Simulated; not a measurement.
# Simulated XPS, UPS and emission spectra of HgS, part 2 of 3

Aim: the valence spectrum of HgS from He I to hard X-rays, and which orbitals make each feature.

DFT, PBE, plane-wave PAW, default files, scalar-relativistic (the session's first sound run).

So far. Step 2 (The base run): At this lattice the functional leaves a pressure of 4.2 GPa, which widens the bands against the functional's own equilibrium.

## (3) With spin–orbit coupling

This step: DFT, PBE, plane-wave PAW, default files, with spin-orbit coupling.

Spin–orbit coupling splits and shifts levels of heavy atoms, so the bands are solved again with spinors.

Contents of input.yaml:

```yaml
crystal:
  lattice:
    - [4.145, 0.0, 0.0]
    - [-2.0725, 3.5896752987, 0.0]
    - [0.0, 0.0, 9.496]
  atoms:
    - { symbol: Hg, position: [0.2802, 0.2802, 0.0] }
    - { symbol: Hg, position: [0.0, 0.7198, 0.3333333333] }
    - { symbol: Hg, position: [0.7198, 0.0, 0.6666666667] }
    - { symbol: S, position: [0.5111, 0.5111, 0.5] }
    - { symbol: S, position: [0.0, 0.4889, 0.8333333333] }
    - { symbol: S, position: [0.4889, 0.0, 0.1666666667] }
kpoints:
  mp_grid: { grid: [6, 6, 4] }
  band_path:
    path:
      - [[0.0, 0.0, 0.0], [0.5, 0.0, 0.0], [0.333333, 0.333333, 0.0], [0.0, 0.0, 0.0], [0.0, 0.0, 0.5], [0.5, 0.0, 0.5], [0.333333, 0.333333, 0.5], [0.0, 0.0, 0.5]]
      - [[0.5, 0.0, 0.5], [0.5, 0.0, 0.0]]
      - [[0.333333, 0.333333, 0.5], [0.333333, 0.333333, 0.0]]
    npoints: 10
scf:
  occupations: { method: fermi_dirac, width: 0.02 }
  n_extra_bands: 32
hamiltonian:
  xc: pbe
  pseudopotentials: { kind: paw_fr }
output:
  forces: true
  stress: true
  dos:
    projected: true
    de: 0.05
    e_range: [-30, 12]
    nscf_kmesh: { grid: [12, 12, 6] }
    method: { smearing: { sigma: 0.08, scheme: gaussian } }
  fatbands: true
magnetization:
  noncollinear: true
  spin_orbit: true
```

Started as:

```console
dft run input.yaml --threads 2 --pin off --max-ram 4096MiB --backend cpu --events-out ev --progress --plain --runs-dir out
```

Numbers of over 12 decimals in the logs are rounded to 6 here.

Log:

```text
[...]
non-collinear run that drives no moment, with spin-orbit: no starting moment large enough to seed its density (crystal.atoms[].spin), no starting occupations that ask for one, no magnetisation constraint and no magnetic field, so the semilocal B_xc is pinned to zero
Crystal: 6 atoms, lattice volume = 141.293 Å³
Basis set: ecut = 420 eV, 2683 PW (Γ), exchange–correlation on 60×60×128 points (8 copies of the dense FFT grid, shifted against one another)
Bands: 110, of which v1, the nominal top of the filled ones, is band 78 counted from 1 (77 counted from 0)
Symmetry: 6 space group operations + 6 with time reversal
[...]
k-points: 24 of 144 (time reversal used)
Projection manifold: j_resolved (fully-relativistic pseudo-atomic orbitals)
[...]
SCF iter   1: F=—  HF=-44269.465546 eV  |F-HF|=—  |Δ(HF+E_count)|=         —  Δρ=3.04e-2  dr2=1.21e0  dr2_m=0.00e0 (ungated)  ethr=3.10e-3  |M|=0.00e0 ∫|m|=0.00e0 μB  |m|>n=0.0e0 m-floor=0.0e0 τ_xc=0.0e0  β_m=0.30  ⟨swp⟩=6.9  Hψ=11916  notcnv=0  defer=251
[...]
spin=Noncollinear: Resta preconditioning applied to the charge; magnetization (m_x, m_y, m_z) channels mix plain (no charge-response kernel on spin).
SCF iter   2: F=—  HF=-44269.300432 eV  |F-HF|=—  |Δ(HF+E_count)|=   1.65e-1  Δρ=2.10e-2  dr2=4.96e-1  dr2_m=0.00e0 (ungated)  ethr=1.55e-3  |M|=0.00e0 ∫|m|=0.00e0 μB  |m|>n=0.0e0 m-floor=0.0e0 τ_xc=0.0e0  β_m=0.57  ⟨swp⟩=1.1  Hψ=3051  notcnv=0  defer=442
[...]
SCF iter   8: F=-44269.200583 eV  HF=-44269.200583 eV  |F-HF|=1.40e-8  |Δ(HF+E_count)|=   4.07e-7  Δρ=2.94e-6  dr2=1.25e-8  dr2_m=0.00e0 (ungated)  ethr=1.28e-10  |M|=0.00e0 ∫|m|=0.00e0 μB  |m|>n=0.0e0 m-floor=0.0e0 τ_xc=0.0e0  ⟨swp⟩=12.3  Hψ=13803  notcnv=0
SCF 1 converged in 8 iterations: F = -44269.200583 eV  dr2 = 1.25e-8
[...]
NSCF: frozen V_eff on 93 k-points
[...]
SCF converged after 8 iterations
Magnetization: |M| = 0.0000 μB,  M = (+0.0000, +0.0000, +0.0000) μB
Absolute magnetization: 0.0000 μB (∫|m|)
  site 0: m = (+0.0000, +0.0000, +0.0000) μB, |m| = 0.0000 μB  (R = 0.98 Å)
  site 1: m = (+0.0000, +0.0000, +0.0000) μB, |m| = 0.0000 μB  (R = 0.98 Å)
  site 2: m = (+0.0000, +0.0000, +0.0000) μB, |m| = 0.0000 μB  (R = 0.98 Å)
  site 3: m = (+0.0000, +0.0000, +0.0000) μB, |m| = 0.0000 μB  (R = 0.98 Å)
  site 4: m = (+0.0000, +0.0000, +0.0000) μB, |m| = 0.0000 μB  (R = 0.98 Å)
  site 5: m = (+0.0000, +0.0000, +0.0000) μB, |m| = 0.0000 μB  (R = 0.98 Å)
Free energy (F): -44269.200583 eV
[...]
Internal energy: -44269.200583 eV  (E = F + TS)
E sigma→0 (E₀):  -44269.200583 eV
Fermi energy:    9.669847 eV
[...]
--- Forces (eV/Å), atoms counted from 1 ---
  atom   1  Hg    -0.00793000    -0.01373516    -0.00000000
  atom   2  Hg    -0.00793000     0.01373516     0.00000000
  atom   3  Hg     0.01585999    -0.00000000    -0.00000000
  atom   4  S     -0.11501140    -0.19920559     0.00000000
  atom   5  S     -0.11501140     0.19920559     0.00000000
  atom   6  S      0.23002280     0.00000000     0.00000000
  max |Σ_I F_I| component: 8.10e-17 eV/Å
--- Stress (GPa, compression-positive) ---
        3.576983      -0.000000       0.000000
        0.000000       3.576983      -0.000000
        0.000000      -0.000000       3.702431
  P = ⅓ Tr σ = 3.6188 GPa (36.188 kbar)
--- Band table (eV; the first three rows and the last of 24) ---
  k-point 0: bands = [... 74 lower, 8.9065, 8.9065, 8.9158, 8.9158, 10.3630, 10.3630, 12.2164, 12.2164, ... 28 higher]
  k-point 1: bands = [... 74 lower, 8.8502, 8.8653, 8.9454, 8.9583, 10.5950, 10.6438, 11.9253, 11.9294, ... 28 higher]
  k-point 2: bands = [... 74 lower, 8.9117, 8.9117, 8.9251, 8.9251, 11.2367, 11.2367, 11.2951, 11.2951, ... 28 higher]
  k-point 23: bands = [... 74 lower, 6.9949, 6.9949, 8.3530, 8.3530, 11.6560, 11.6560, 12.2842, 12.2916, ... 28 higher]
```

Wall time 7.4 min (2 threads of Arm Neoverse V2, shared host); peak memory 1.6 GiB; 15 min of CPU time.

This step gave:

| Quantity | Value |
| --- | --- |
| free energy | -44269.2006 eV |
| Fermi energy | 9.670 eV |
| pressure | 3.619 GPa |
| gap on the k-mesh | 1.405 eV |
| share of occupied states in no projected shell | 0.0103 of the occupied states in the window |
| gap on the path | 1.394 eV |
| least direct gap on the path | 1.440 eV |
| valence top on path | 0.0107 eV |

Electronic bands along the path, in eV, zero at the valence-band maximum; v1 is the highest filled band, c1 the lowest empty one:

```csv
point,v4,v3,v2,v1,c1,c2,c3,c4
Γ,-0.05,-0.05,-0.04,-0.04,1.41,1.41,3.26,3.26
halfway,-0.58,-0.55,-0.30,-0.26,2.35,2.37,3.07,3.10
M,-0.77,-0.77,-0.67,-0.67,1.72,1.72,2.93,2.93
halfway,-1.06,-1.00,-0.91,-0.88,2.00,2.00,2.78,2.81
K,-0.86,-0.86,-0.86,-0.80,2.40,2.40,2.63,2.73
halfway,-1.12,-1.04,-0.32,-0.23,2.77,2.77,2.92,2.95
Γ,-0.05,-0.05,-0.04,-0.04,1.41,1.41,3.26,3.26
halfway,-0.11,-0.09,-0.01,0.00,1.64,1.69,2.97,2.97
A,-0.05,-0.05,-0.03,-0.03,2.28,2.28,2.34,2.34
halfway,-0.72,-0.70,-0.33,-0.28,2.43,2.52,2.87,2.90
L,-0.76,-0.76,-0.72,-0.72,2.01,2.01,2.67,2.67
halfway,-1.14,-1.13,-0.54,-0.53,2.42,2.42,2.67,2.74
H,-1.96,-1.96,-0.60,-0.60,2.70,2.70,3.33,3.33
halfway,-0.83,-0.81,-0.54,-0.49,2.60,2.60,2.82,2.83
A,-0.05,-0.05,-0.03,-0.03,2.28,2.28,2.34,2.34
jump to L,-0.76,-0.76,-0.72,-0.72,2.01,2.01,2.67,2.67
halfway,-0.87,-0.85,-0.64,-0.59,2.06,2.12,2.30,2.39
M,-0.77,-0.77,-0.67,-0.67,1.72,1.72,2.93,2.93
jump to H,-1.96,-1.96,-0.60,-0.60,2.70,2.70,3.33,3.33
halfway,-1.47,-1.46,-0.61,-0.55,2.53,2.65,2.73,2.79
K,-0.86,-0.86,-0.86,-0.80,2.40,2.40,2.63,2.73
```

Of the projections kept (Hg s, Hg d, S s, S p, not projected), the largest for each band there; the rest of the weight can lie on other orbitals:

```csv
point,v4,v3,v2,v1,c1,c2,c3,c4
Γ,S p 0.87,S p 0.87,S p 0.86,S p 0.86,S p 0.48,S p 0.48,not projected 0.51,not projected 0.51
M,S p 0.84,S p 0.84,S p 0.82,S p 0.82,S p 0.35,S p 0.35,Hg s 0.32,Hg s 0.32
K,S p 0.82,S p 0.82,S p 0.85,S p 0.82,Hg s 0.35,Hg s 0.35,S p 0.34,S p 0.35
Γ,S p 0.87,S p 0.87,S p 0.86,S p 0.86,S p 0.48,S p 0.48,not projected 0.51,not projected 0.51
A,S p 0.86,S p 0.86,S p 0.85,S p 0.85,S p 0.42,S p 0.42,S p 0.42,S p 0.42
L,S p 0.77,S p 0.77,S p 0.82,S p 0.82,S p 0.38,S p 0.38,S p 0.51,S p 0.51
```

This run's widths, added to any smearing of the DOS itself: Gaussian 0.1 eV, Lorentzian 0.1 eV. Table of intensity by binding energy, zero at the valence-band maximum; values in % of the maximum within 13 eV:

```csv
binding energy (eV),100 eV,150 eV,1486.7 eV,5414.7 eV
-1,0.198,0.483,0.103,0.0913
0,3.03,8.75,1.07,0.797
1,13.2,39.1,4.35,3.12
2,13.4,40.5,4.28,3.05
3,7.31,20.7,3.13,2.75
4,20.2,41.0,15.3,16.5
5,36.3,37.8,36.0,36.0
6,31.0,36.2,29.5,29.3
7,55.1,55.8,54.9,54.9
8,25.7,30.3,24.3,24.1
9,0.721,0.881,0.684,0.679
10,0.323,0.477,0.300,0.294
11,0.311,0.667,0.275,0.260
12,10.9,34.5,8.84,7.62
13,10.3,29.4,8.98,8.44
14,0.236,0.602,0.205,0.193
15,0.0975,0.218,0.0855,0.0812
```

Spectra as before, but with a recipe of its own (widths, and in some runs the light), which changes peak heights and what is resolved: Gaussian 0.1 eV, Lorentzian 0.1 eV plus 0 times the binding energy, linear light, analyser at 10°, Fermi edge at 20 K; some photon energies differ too.

Side by side:

```csv
quantity,this run,base run,difference
gap on the path (eV),1.394,1.4138,-0.0198
least direct gap on the path (eV),1.4398,1.448,-0.00820
gap on the k-mesh (eV),1.4047,1.4140,-0.00926
```

At this level the gap is 1.39 eV on the path.

## (4) With RPBE

This step: DFT, RPBE, plane-wave PAW, default files, scalar-relativistic.

The run is repeated with RPBE on the same cell, to see how much the levels hang on the functional.

Edit input.yaml of step 3 so:

```diff
@@ -22,6 +22,6 @@
   occupations: { method: fermi_dirac, width: 0.02 }
-  n_extra_bands: 32
+  n_extra_bands: 16
 hamiltonian:
-  xc: pbe
-  pseudopotentials: { kind: paw_fr }
+  xc: rpbe
+  pseudopotentials: { kind: paw }
 output:
@@ -34,6 +34,2 @@
     nscf_kmesh: { grid: [12, 12, 6] }
-    method: { smearing: { sigma: 0.08, scheme: gaussian } }
   fatbands: true
-magnetization:
-  noncollinear: true
-  spin_orbit: true
```

Log:

```text
[...]
Crystal: 6 atoms, lattice volume = 141.293 Å³
Basis set: ecut = 420 eV, 2683 PW (Γ), exchange–correlation on 60×60×128 points (8 copies of the dense FFT grid, shifted against one another)
Bands: 55, of which v1, the nominal top of the filled ones, is band 39 counted from 1 (38 counted from 0)
Symmetry: 6 space group operations
[...]
k-points: 24 of 144 (time reversal used)
[...]
SCF iter   1: F=—  HF=-44201.355872 eV  |F-HF|=—  |Δ(HF+E_count)|=         —  Δρ=3.85e-3  dr2=2.12e-2  ethr=1.77e-3  ⟨swp⟩=6.2  Hψ=5690  notcnv=0  defer=101
[...]
SCF iter   7: F=-44201.353703 eV  HF=-44201.353703 eV  |F-HF|=2.04e-8  |Δ(HF+E_count)|=   5.88e-7  Δρ=2.57e-6  dr2=8.64e-9  ethr=1.28e-10  ⟨swp⟩=11.7  Hψ=6577  notcnv=0
SCF 1 converged in 7 iterations: F = -44201.353703 eV  dr2 = 8.64e-9
[...]
SCF converged after 7 iterations
Free energy (F): -44201.353703 eV
[...]
Internal energy: -44201.353703 eV  (E = F + TS)
E sigma→0 (E₀):  -44201.353703 eV
Fermi energy:    9.791955 eV
[...]
--- Forces (eV/Å), atoms counted from 1 ---
  atom   1  Hg    -0.00807698    -0.01398975    -0.00000000
  atom   2  Hg    -0.00807698     0.01398975     0.00000000
  atom   3  Hg     0.01615397    -0.00000000    -0.00000000
  atom   4  S     -0.19226297    -0.33300924     0.00000000
  atom   5  S     -0.19226297     0.33300924    -0.00000000
  atom   6  S      0.38452595     0.00000000     0.00000000
  max |Σ_I F_I| component: 3.70e-17 eV/Å
--- Stress (GPa, compression-positive) ---
        6.453204       0.000000       0.000000
        0.000000       6.453204       0.000000
        0.000000      -0.000000       7.007035
  P = ⅓ Tr σ = 6.6378 GPa (66.378 kbar)
--- Band table (eV; the first three rows and the last of 24) ---
  k-point 0: bands = [... 35 lower, 7.6723, 8.6813, 9.0013, 9.0013, 10.5243, 12.5083, 12.5083, 14.0082, ... 12 higher]
  k-point 1: bands = [... 35 lower, 7.7743, 8.8323, 8.9515, 9.0349, 10.7894, 12.1583, 12.3382, 13.8806, ... 12 higher]
  k-point 2: bands = [... 35 lower, 7.7299, 8.9289, 8.9967, 8.9967, 11.4508, 11.4508, 12.1944, 13.9017, ... 12 higher]
  k-point 23: bands = [... 35 lower, 7.0183, 7.0998, 7.0998, 8.4729, 11.8416, 12.4830, 12.4830, 14.0958, ... 12 higher]
```

Elapsed: 62 s, on 2 threads; peak memory 0.63 GiB.

Numbers from this step:

```yaml
free_energy: -44201.3537 eV
fermi_energy: 9.792 eV
pressure: 6.638 GPa
gap_on_the_k_mesh: 1.489 eV
share_of_occupied_states_in_no_projected_shell: 0.0093 of the occupied states in the window
gap_on_the_path: 1.489 eV
least_direct_gap_on_the_path: 1.523 eV
valence_top_on_path: 1.00e-4 eV
```

Electronic bands along the path, in eV, zero at the valence-band maximum; v1 is the highest filled band, c1 the lowest empty one:

```csv
point,v4,v3,v2,v1,c1,c2,c3,c4
Γ,-1.36,-0.35,-0.03,-0.03,1.49,3.47,3.47,4.97
halfway,-1.53,-1.10,-0.54,-0.25,2.47,3.19,3.85,4.08
M,-2.02,-1.10,-0.74,-0.66,1.87,3.08,3.12,3.54
halfway,-1.79,-1.22,-0.93,-0.92,2.14,2.91,3.58,4.40
K,-2.59,-1.32,-0.81,-0.81,2.54,2.85,2.85,5.69
halfway,-1.53,-1.17,-1.05,-0.25,2.88,3.03,3.67,4.63
Γ,-1.36,-0.35,-0.03,-0.03,1.49,3.47,3.47,4.97
halfway,-1.26,-0.20,-0.08,0.00,1.75,3.12,3.30,4.85
A,-1.30,-0.11,-0.04,-0.04,2.42,2.42,3.16,4.87
halfway,-1.50,-0.90,-0.68,-0.29,2.59,3.01,3.64,4.28
L,-1.78,-1.74,-0.72,-0.68,2.12,2.75,3.30,4.16
halfway,-2.14,-1.88,-1.09,-0.50,2.55,2.80,3.75,4.14
H,-2.02,-1.94,-1.94,-0.56,2.81,3.45,3.45,5.06
halfway,-1.49,-0.99,-0.80,-0.49,2.73,2.93,3.71,4.77
A,-1.30,-0.11,-0.04,-0.04,2.42,2.42,3.16,4.87
jump to L,-1.78,-1.74,-0.72,-0.68,2.12,2.75,3.30,4.16
halfway,-1.89,-1.45,-0.83,-0.59,2.21,2.49,3.47,3.78
M,-2.02,-1.10,-0.74,-0.66,1.87,3.08,3.12,3.54
jump to H,-2.02,-1.94,-1.94,-0.56,2.81,3.45,3.45,5.06
halfway,-2.23,-1.58,-1.44,-0.54,2.71,2.88,3.32,5.32
K,-2.59,-1.32,-0.81,-0.81,2.54,2.85,2.85,5.69
```

Of the projections kept (Hg s, Hg d, S s, S p, not projected), the largest for each band there; the rest of the weight can lie on other orbitals:

```csv
point,v4,v3,v2,v1,c1,c2,c3,c4
Γ,Hg s 0.39,S p 0.93,S p 0.88,S p 0.88,S p 0.47,not projected 0.45,not projected 0.45,not projected 0.60
M,S p 0.93,S p 0.86,S p 0.84,S p 0.84,S p 0.38,Hg s 0.38,Hg s 0.34,not projected 0.92
K,S p 0.83,S p 0.89,S p 0.84,S p 0.84,Hg s 0.37,S p 0.37,S p 0.37,not projected 0.73
Γ,Hg s 0.39,S p 0.93,S p 0.88,S p 0.88,S p 0.47,not projected 0.45,not projected 0.45,not projected 0.60
A,S p 0.88,S p 0.91,S p 0.86,S p 0.86,S p 0.42,S p 0.42,not projected 1.00,Hg s 0.45
L,S p 0.71,S p 0.85,S p 0.78,S p 0.84,S p 0.39,S p 0.51,not projected 0.95,not projected 0.37
```

Maxima picked by a test of local sharpness, so broad peaks and shoulders can be missing; peaks within 0.45 eV of a curve's cut are left out. Valence peaks, by row:

```csv
photon energy (eV),binding energy (eV),height (% of the maximum within 13 eV),main shell,its share (%)
100,12.43,9.722,S 3s,77.99
100,6.03,100,Hg 5d,97.45
100,4.03,15.11,Hg 5d,54.13
100,0.6797,15.19,S 3p,81.1
900,12.43,9.374,S 3s,76.8
900,6.03,100,Hg 5d,98.73
900,4.08,11.97,Hg 5d,70.44
1487,12.48,7.529,S 3s,70.69
1487,6.03,100,Hg 5d,99.21
1487,4.08,10.86,Hg 5d,77.99
5950,12.48,7.003,S 3s,65.37
5950,6.03,100,Hg 5d,99.38
5950,4.08,11.58,Hg 5d,73.28
```

Spectra as before, but with a recipe of its own (widths, and in some runs the light), which changes peak heights and what is resolved: Gaussian 0.35 eV, Lorentzian 0.2 eV plus 0.05 times the binding energy, unpolarised light, analyser at 60°, Fermi edge at 77 K; some photon energies differ too.

The two runs compared:

```csv
quantity,this run,base run,difference
gap on the path (eV),1.4893,1.4138,0.0755
least direct gap on the path (eV),1.523,1.448,0.0750
gap on the k-mesh (eV),1.4894,1.4140,0.0754
```

The two runs differ clearly in the gap on the path: 1.49 eV against 1.41 eV.

At this level the gap is 1.49 eV on the path.

(Part 2 of 3 ends here.)

[Logs are printed without paths, hosts, clocks, repeated set-up lines and the standing remarks that a program may print on its own settings, such as how far it seeks lower states.]

[Hosts, paths, dates, database ids (printed as entryN), source tags and the programs' standing remarks are cut or masked in the printed files.]

[Maps of the electrostatic potential energy from the program leave out the sawtooth potential of an applied field or a dipole correction, so their vacuum need not be flat; work functions include it.]

[Peak lists hold at most the 14 tallest peaks of each spectrum; further lines can be left out.]
